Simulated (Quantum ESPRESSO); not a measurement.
# MnH2O2 (Pyrochroite): orders under volume

How does volume change the magnetic state of MnH2O2 (Pyrochroite)?

Calculated with Quantum ESPRESSO 7.5; PBE with U = 4 eV on Mn d (ortho-atomic projectors); plane waves with GBRV 1.5 PBE potentials, no spin-orbit coupling.

## 1. Set-up

It takes space group P-3m1 (No. 164, trigonal). The conventional cell has a = 3.250 Å, b = 3.250 Å, c = 4.480 Å, α = 90.00°, β = 90.00°, γ = 120.00°. Nearest to Mn lie 6 O at 2.13 Å. H has 1 O at 0.99 Å nearest. O has 1 H at 0.99 Å and 3 Mn at 2.13 Å nearest. Farther neighbours and most contacts between anions are not listed.

As a file:

```cif
data_structure
_symmetry_space_group_name_H-M 'P 1'
_symmetry_Int_Tables_number 1
_cell_length_a 3.2500
_cell_length_b 3.2500
_cell_length_c 4.4800
_cell_angle_alpha 90.000
_cell_angle_beta 90.000
_cell_angle_gamma 120.000
_cell_volume 40.98
loop_
_atom_site_label
_atom_site_type_symbol
_atom_site_fract_x
_atom_site_fract_y
_atom_site_fract_z
_atom_site_occupancy
Mn1 Mn 0.00000 0.00000 0.00000 1
H2 H 0.33333 0.66667 0.44600 1
H3 H 0.66667 0.33333 0.55400 1
O4 O 0.33333 0.66667 0.22600 1
O5 O 0.66667 0.33333 0.77400 1
```

The cell comes from the Crystallography Open Database.

## 2. Volume 0.92, ferro +

All lengths scale alike; the factor is that of the volume. Atoms keep their fractional places. Seeded atoms are those given a starting moment.

The input, pw.in:

```
&CONTROL
  calculation = 'scf'
  prefix = 'pwscf'
  outdir = './tmp'
  pseudo_dir = './pseudo'
  disk_io = 'nowf'
  tprnfor = .true.
  tstress = .true.
/
&SYSTEM
  ibrav = 0
  celldm(1) = 8
  nat = 5
  ntyp = 3
  ecutwfc = 40
  ecutrho = 280
  nbnd = 25
  occupations = 'smearing'
  smearing = 'fd'
  degauss = 0.00367493
  nspin = 2
  starting_magnetization(1) = 0.3
  starting_magnetization(2) = 0
  starting_magnetization(3) = 0
/
&ELECTRONS
  conv_thr = 1d-08
  electron_maxstep = 150
  mixing_beta = 0.3
/
ATOMIC_SPECIES
Mn     54.9380 mn_pbe_v1.5.uspp.F.UPF
H       1.0080 h_pbe_v1.4.uspp.F.UPF
O      15.9990 o_pbe_v1.2.uspp.F.UPF
CELL_PARAMETERS alat
   0.7466576460786    0.0000000000000    0.0000000000000
  -0.3733288230405    0.6466244894335    0.0000000000000
   0.0000000000000    0.0000000000000    1.0292388475178
ATOMIC_POSITIONS crystal
Mn      0.0000000000    0.0000000000    0.0000000000
H       0.3333333333    0.6666666667    0.4460000000
H       0.6666666667    0.3333333333    0.5540000000
O       0.3333333333    0.6666666667    0.2260000000
O       0.6666666667    0.3333333333    0.7740000000
K_POINTS automatic
8 8 8 0 0 0
HUBBARD {ortho-atomic}
U Mn-3d 4.0000
```

The run is started by

```
$ OMP_NUM_THREADS=1 mpirun -n 2 pw.x -nk 2 -in pw.in > pw.out
```

The log of the run:

```text
Program PWSCF v.7.5 starts

     Message from routine setup:
     using ibrav=0 with symmetry is DISCOURAGED, use correct ibrav instead

     K-points division:     npool     =       2
     Subspace diagonalization in iterative solution of the eigenvalue problem:

     bravais-lattice index     =            0
     lattice parameter (alat)  =       8.0000  a.u.
     unit-cell volume          =     254.4250 (a.u.)^3
     number of atoms/cell      =            5
     number of atomic types    =            3
     number of electrons       =        29.00
     number of Kohn-Sham states=           25
     kinetic-energy cutoff     =      40.0000  Ry
     charge density cutoff     =     280.0000  Ry
     scf convergence threshold =      1.0E-08
     mixing beta               =       0.3000
     number of iterations used =            8  plain     mixing
     Exchange-correlation= SLA  PW   PBE  PBE
                           (   1   4   3   4   0   0   0)
     Hubbard projectors: ortho-atomic
     Hubbard parameters of DFT+U (Dudarev formulation) in eV:
     U(Mn-3d) =  4.0000

     Internal variables: lda_plus_u =T, lda_plus_u_kind = 0

     Internal variables: orbital_resolved =F, hub_pot_fix =F, apply_U = F

     celldm(1)=   8.000000  celldm(2)=   0.000000  celldm(3)=   0.000000
     celldm(4)=   0.000000  celldm(5)=   0.000000  celldm(6)=   0.000000

     crystal axes: (cart. coord. in units of alat)
               a(1) = (   0.746658   0.000000   0.000000 )
               a(2) = (  -0.373329   0.646624   0.000000 )
               a(3) = (   0.000000   0.000000   1.029239 )

     reciprocal axes: (cart. coord. in units 2 pi/alat)
               b(1) = (  1.339302  0.773246 -0.000000 )
               b(2) = (  0.000000  1.546493  0.000000 )
               b(3) = (  0.000000 -0.000000  0.971592 )

     PseudoPot. # 1 for Mn read from file:
     mn_pbe_v1.5.uspp.F.UPF
     Pseudo is Ultrasoft + core correction, Zval = 15.0

     PseudoPot. # 2 for H  read from file:
     h_pbe_v1.4.uspp.F.UPF
     Pseudo is Ultrasoft, Zval =  1.0

     PseudoPot. # 3 for O  read from file:
     o_pbe_v1.2.uspp.F.UPF
     Pseudo is Ultrasoft + core correction, Zval =  6.0

     atomic species   valence    mass     pseudopotential
     Mn               15.00    54.93800     Mn( 1.00)
     H                 1.00     1.00800     H ( 1.00)
     O                 6.00    15.99900     O ( 1.00)

     Starting magnetic structure
     atomic species   magnetization
     Mn              0.300
     H               0.000
     O               0.000

     12 Sym. Ops., with inversion, found

   Cartesian axes

     site n.     atom                  positions (alat units)
         1        Mn     tau(   1) = (   0.0000000   0.0000000   0.0000000  )
         2        H      tau(   2) = (  -0.0000000   0.4310830   0.4590405  )
         3        H      tau(   3) = (   0.3733288   0.2155415   0.5701983  )
         4        O      tau(   4) = (  -0.0000000   0.4310830   0.2326080  )
         5        O      tau(   5) = (   0.3733288   0.2155415   0.7966309  )

     number of k points=    65  Fermi-Dirac smearing, width (Ry)=  0.0037
                       cart. coord. in units 2pi/alat
        k(    1) = (   0.0000000   0.0000000   0.0000000), wk =   0.0019531
        k(    2) = (   0.0000000   0.0000000   0.1214490), wk =   0.0039062
        k(    3) = (   0.0000000   0.0000000   0.2428979), wk =   0.0039062
        k(    4) = (   0.0000000   0.0000000   0.3643469), wk =   0.0039062
        k(    5) = (   0.0000000   0.0000000  -0.4857959), wk =   0.0019531
        [... 60 further k-points ...]

     Dense  grid:    20083 G-vectors     FFT dimensions: (  32,  32,  45)

     Smooth grid:     8673 G-vectors     FFT dimensions: (  25,  25,  36)

     Check: negative core charge=   -0.000038
     Generating pointlists ...
     new r_m :   0.2021 (alat units)  1.6165 (a.u.) for type    1
     new r_m :   0.0934 (alat units)  0.7472 (a.u.) for type    2
     new r_m :   0.0934 (alat units)  0.7472 (a.u.) for type    3

     Initial potential from superposition of free atoms

     starting charge      28.4999, renormalised to      29.0000

     STARTING HUBBARD OCCUPATIONS:

     =================== HUBBARD OCCUPATIONS ===================
     ------------------------ ATOM    1 ------------------------
     Tr[ns(  1)] (up, down, total) =   5.00000  0.00000  5.00000
     Atomic magnetic moment for atom   1 =   5.00000
     [... lines left out ...]
     Number of occupied Hubbard levels =    5.0000

     Atomic wfc used for Hubbard projectors are orthogonalized

     Starting wfcs are   23 randomized atomic wfcs +    2 random wfcs

     Self-consistent Calculation

     iteration #  1     ecut=    40.00 Ry     beta= 0.30
     Davidson diagonalization with overlap
     ethr =  1.00E-02,  avg # of iterations =  4.8

     =================== HUBBARD OCCUPATIONS ===================
     ------------------------ ATOM    1 ------------------------
     Tr[ns(  1)] (up, down, total) =   4.93753  0.17303  5.11056
     Atomic magnetic moment for atom   1 =   4.76450
     [... lines left out ...]
     Number of occupied Hubbard levels =    5.1106

     total energy              =    -278.06181290 Ry
     estimated scf accuracy    <       0.66083599 Ry

     total magnetization       =     5.00 Bohr mag/cell
     absolute magnetization    =     5.00 Bohr mag/cell

     iteration #  2     ecut=    40.00 Ry     beta= 0.30
     Davidson diagonalization with overlap
     ethr =  2.28E-03,  avg # of iterations =  1.7

     total energy              =    -278.15154266 Ry
     estimated scf accuracy    <       0.04989979 Ry

     total magnetization       =     5.00 Bohr mag/cell
     absolute magnetization    =     5.00 Bohr mag/cell

     [... further iterations left out ...]

     iteration #  9     ecut=    40.00 Ry     beta= 0.30
     Davidson diagonalization with overlap
     ethr =  5.71E-10,  avg # of iterations =  2.0

     negative rho (up, down):  0.000E+00 7.369E-04

     total energy              =    -278.16028427 Ry
     estimated scf accuracy    <       0.00000002 Ry

     total magnetization       =     5.00 Bohr mag/cell
     absolute magnetization    =     5.00 Bohr mag/cell

     iteration # 10     ecut=    40.00 Ry     beta= 0.30
     Davidson diagonalization with overlap
     ethr =  5.79E-11,  avg # of iterations =  2.0

     negative rho (up, down):  0.000E+00 7.365E-04

     Magnetic moment per site  (integrated on atomic sphere of radius R)
     atom   1 (R=0.202)  charge= 12.3368  magn=  4.1321
     atom   2 (R=0.093)  charge=  0.4018  magn=  0.0048
     atom   3 (R=0.093)  charge=  0.4018  magn=  0.0048
     atom   4 (R=0.093)  charge=  1.9172  magn=  0.0409
     atom   5 (R=0.093)  charge=  1.9172  magn=  0.0409

     End of self-consistent calculation

     =================== HUBBARD OCCUPATIONS ===================
     ------------------------ ATOM    1 ------------------------
     Tr[ns(  1)] (up, down, total) =   4.96709  0.27778  5.24487
     Atomic magnetic moment for atom   1 =   4.68931
     [... lines left out ...]
     Number of occupied Hubbard levels =    5.2449

     Number of k-points >= 100: set verbosity='high' to print the bands.

     the Fermi energy is    10.1684 ev

!    total energy              =    -278.16028443 Ry
     estimated scf accuracy    <          3.2E-09 Ry
     smearing contrib. (-TS)   =      -0.00000000 Ry
     internal energy E=F+TS    =    -278.16028443 Ry

     The total energy is F=E-TS. E is the sum of the following terms:
     one-electron contribution =    -164.36012616 Ry
     hartree contribution      =      96.17726172 Ry
     xc contribution           =     -43.22975825 Ry
     ewald contribution        =    -166.78976857 Ry
     Hubbard energy            =       0.04210684 Ry

     total magnetization       =     5.00 Bohr mag/cell
     absolute magnetization    =     5.00 Bohr mag/cell

     convergence has been achieved in  10 iterations

     negative rho (up, down):  0.000E+00 7.365E-04

     Forces acting on atoms (cartesian axes, Ry/au):

     atom    1 type  1   force =     0.00000000    0.00000000    0.00000000
     atom    2 type  2   force =     0.00000000   -0.00000000    0.04896000
     atom    3 type  2   force =    -0.00000000   -0.00000000   -0.04896000
     atom    4 type  3   force =     0.00000000    0.00000000    0.02786912
     atom    5 type  3   force =     0.00000000   -0.00000000   -0.02786912

     Total force =     0.079671     Total SCF correction =     0.000090

     Computing stress (Cartesian axis) and pressure

     negative rho (up, down):  0.000E+00 7.365E-04
          total   stress  (Ry/bohr**3)                   (kbar)     P=      325.35
   0.00215665   0.00000000   0.00000000          317.25        0.00        0.00
   0.00000000   0.00215665   0.00000000            0.00      317.25        0.00
   0.00000000   0.00000000   0.00232167            0.00        0.00      341.53

=------------------------------------------------------------------------------=
   JOB DONE.
=------------------------------------------------------------------------------=
```

It took 24 s on 2 MPI ranks of Intel Xeon 6975P-C (Granite Rapids), shared host; peak memory 0.28 GiB.

Spin moment in the atom's sphere by atom:

```tsv
atom	spin moment in the atom's sphere (μB)
Mn1	4.13
H2	0.00
H3	0.00
O4	0.04
O5	0.04
```

Numbers from this step:

| Property | Result |
| --- | --- |
| smearing term TS | 5.04e-9 eV |
| pressure | 32.53 GPa |
| magnetization | 5 μB |
| absolute magnetization | 5 μB |
| final state | ferromagnetic |

## 3. Volume 0.92, antiferro q=(0,1/2,1/2) +-

The wavevector q is in fractions of the reciprocal vectors of the crystal's primitive cell, as the cells of these inputs are built from it; moments change sign between cells as cos(2π q·R).

The input, pw.in:

```
&CONTROL
  calculation = 'scf'
  prefix = 'pwscf'
  outdir = './tmp'
  pseudo_dir = './pseudo'
  disk_io = 'nowf'
  tprnfor = .true.
  tstress = .true.
/
&SYSTEM
  ibrav = 0
  celldm(1) = 8
  nat = 10
  ntyp = 4
  ecutwfc = 40
  ecutrho = 280
  nbnd = 41
  occupations = 'smearing'
  smearing = 'fd'
  degauss = 0.00367493
  nspin = 2
  starting_magnetization(1) = 0.3
  starting_magnetization(2) = -0.3
  starting_magnetization(3) = 0
  starting_magnetization(4) = 0
/
&ELECTRONS
  conv_thr = 2d-08
  electron_maxstep = 150
  mixing_beta = 0.3
/
ATOMIC_SPECIES
Mn1    54.9380 mn_pbe_v1.5.uspp.F.UPF
Mn2    54.9380 mn_pbe_v1.5.uspp.F.UPF
H       1.0080 h_pbe_v1.4.uspp.F.UPF
O      15.9990 o_pbe_v1.2.uspp.F.UPF
CELL_PARAMETERS alat
   0.7466576460786    0.0000000000000    0.0000000000000
  -0.7466576460786    1.2932489788694    0.0000000000000
  -0.3733288230405    0.6466244894335    1.0292388475178
ATOMIC_POSITIONS crystal
Mn1     0.0000000000    0.0000000000    0.0000000000
Mn2     0.0000000000    0.5000000000    0.0000000000
H       0.3333333333    0.1103333333    0.4460000000
H       0.3333333333    0.6103333333    0.4460000000
H       0.6666666667    0.8896666666    0.5540000000
H       0.6666666667    0.3896666666    0.5540000000
O       0.3333333333    0.2203333334    0.2260000000
O       0.3333333333    0.7203333333    0.2260000000
O       0.6666666667    0.7796666666    0.7740000000
O       0.6666666667    0.2796666666    0.7740000000
K_POINTS automatic
8 4 8 0 0 0
HUBBARD {ortho-atomic}
U Mn1-3d 4.0000
U Mn2-3d 4.0000
```

The log of the run:

```text
     [... lines left out ...]
Program PWSCF v.7.5 starts
     [... lines left out ...]
     number of atoms/cell      =           10
     [... lines left out ...]
     number of electrons       =        58.00
     number of Kohn-Sham states=           41
     kinetic-energy cutoff     =      40.0000  Ry
     charge density cutoff     =     280.0000  Ry
     scf convergence threshold =      2.0E-08
     [... lines left out ...]
      4 Sym. Ops., with inversion, found
     [... lines left out ...]
     number of k points=    78  Fermi-Dirac smearing, width (Ry)=  0.0037
     [... lines left out ...]
     iteration # 11     ecut=    40.00 Ry     beta= 0.30
     [... lines left out ...]
     Magnetic moment per site  (integrated on atomic sphere of radius R)
     atom   1 (R=0.202)  charge= 12.3356  magn=  4.1209
     atom   2 (R=0.202)  charge= 12.3356  magn= -4.1209
     atom   3 (R=0.093)  charge=  0.4002  magn= -0.0016
     atom   4 (R=0.093)  charge=  0.4002  magn=  0.0016
     atom   5 (R=0.093)  charge=  0.4002  magn= -0.0016
     atom   6 (R=0.093)  charge=  0.4002  magn=  0.0016
     atom   7 (R=0.093)  charge=  1.9150  magn= -0.0141
     atom   8 (R=0.093)  charge=  1.9150  magn=  0.0141
     atom   9 (R=0.093)  charge=  1.9150  magn= -0.0141
     atom  10 (R=0.093)  charge=  1.9150  magn=  0.0141
     [... lines left out ...]
     Tr[ns(  1)] (up, down, total) =   4.96353  0.28371  5.24725
     [... lines left out ...]
     Tr[ns(  2)] (up, down, total) =   0.28371  4.96353  5.24725
     [... lines left out ...]
     the Fermi energy is    10.1929 ev
!    total energy              =    -556.32314863 Ry
     estimated scf accuracy    <          8.5E-10 Ry
     smearing contrib. (-TS)   =      -0.00000000 Ry
     [... lines left out ...]
     total magnetization       =    -0.00 Bohr mag/cell
     absolute magnetization    =     9.63 Bohr mag/cell
     convergence has been achieved in  11 iterations
     [... lines left out ...]
     Total force =     0.113173     Total SCF correction =     0.000071
     [... lines left out ...]
          total   stress  (Ry/bohr**3)                   (kbar)     P=      321.48
     [... lines left out ...]
```

Elapsed: 2.5 min, on 2 MPI ranks; peak memory 0.55 GiB.

Spin moment in the atom's sphere by atom:

```tsv
atom	spin moment in the atom's sphere (μB)
Mn1	4.12
Mn2	-4.12
H3	0.00
H4	0.00
H5	0.00
H6	0.00
O7	-0.01
O8	0.01
O9	-0.01
O10	0.01
```

Numbers from this step:

| Item | Value |
| --- | --- |
| smearing term TS | 3.83e-10 eV |
| pressure | 32.15 GPa |
| magnetization | 0 μB |
| absolute magnetization | 9.631 μB |
| final state | antiferromagnetic |

[end of part 1 of 2]

[Logs and program files are shortened in this print: banners, set-up blocks, solver, clock and traceback lines can be left out without a mark of their own.]

[Logs are printed without paths, hosts, clocks, repeated set-up lines and the standing remarks that a program may print on its own settings, such as how far it seeks lower states.]

[Hosts, paths, dates, database ids (printed as entryN), source tags and the programs' standing remarks are cut or masked in the printed files.]

[Where a cell is said to come from a database of computed structures, the database is the Materials Project.]
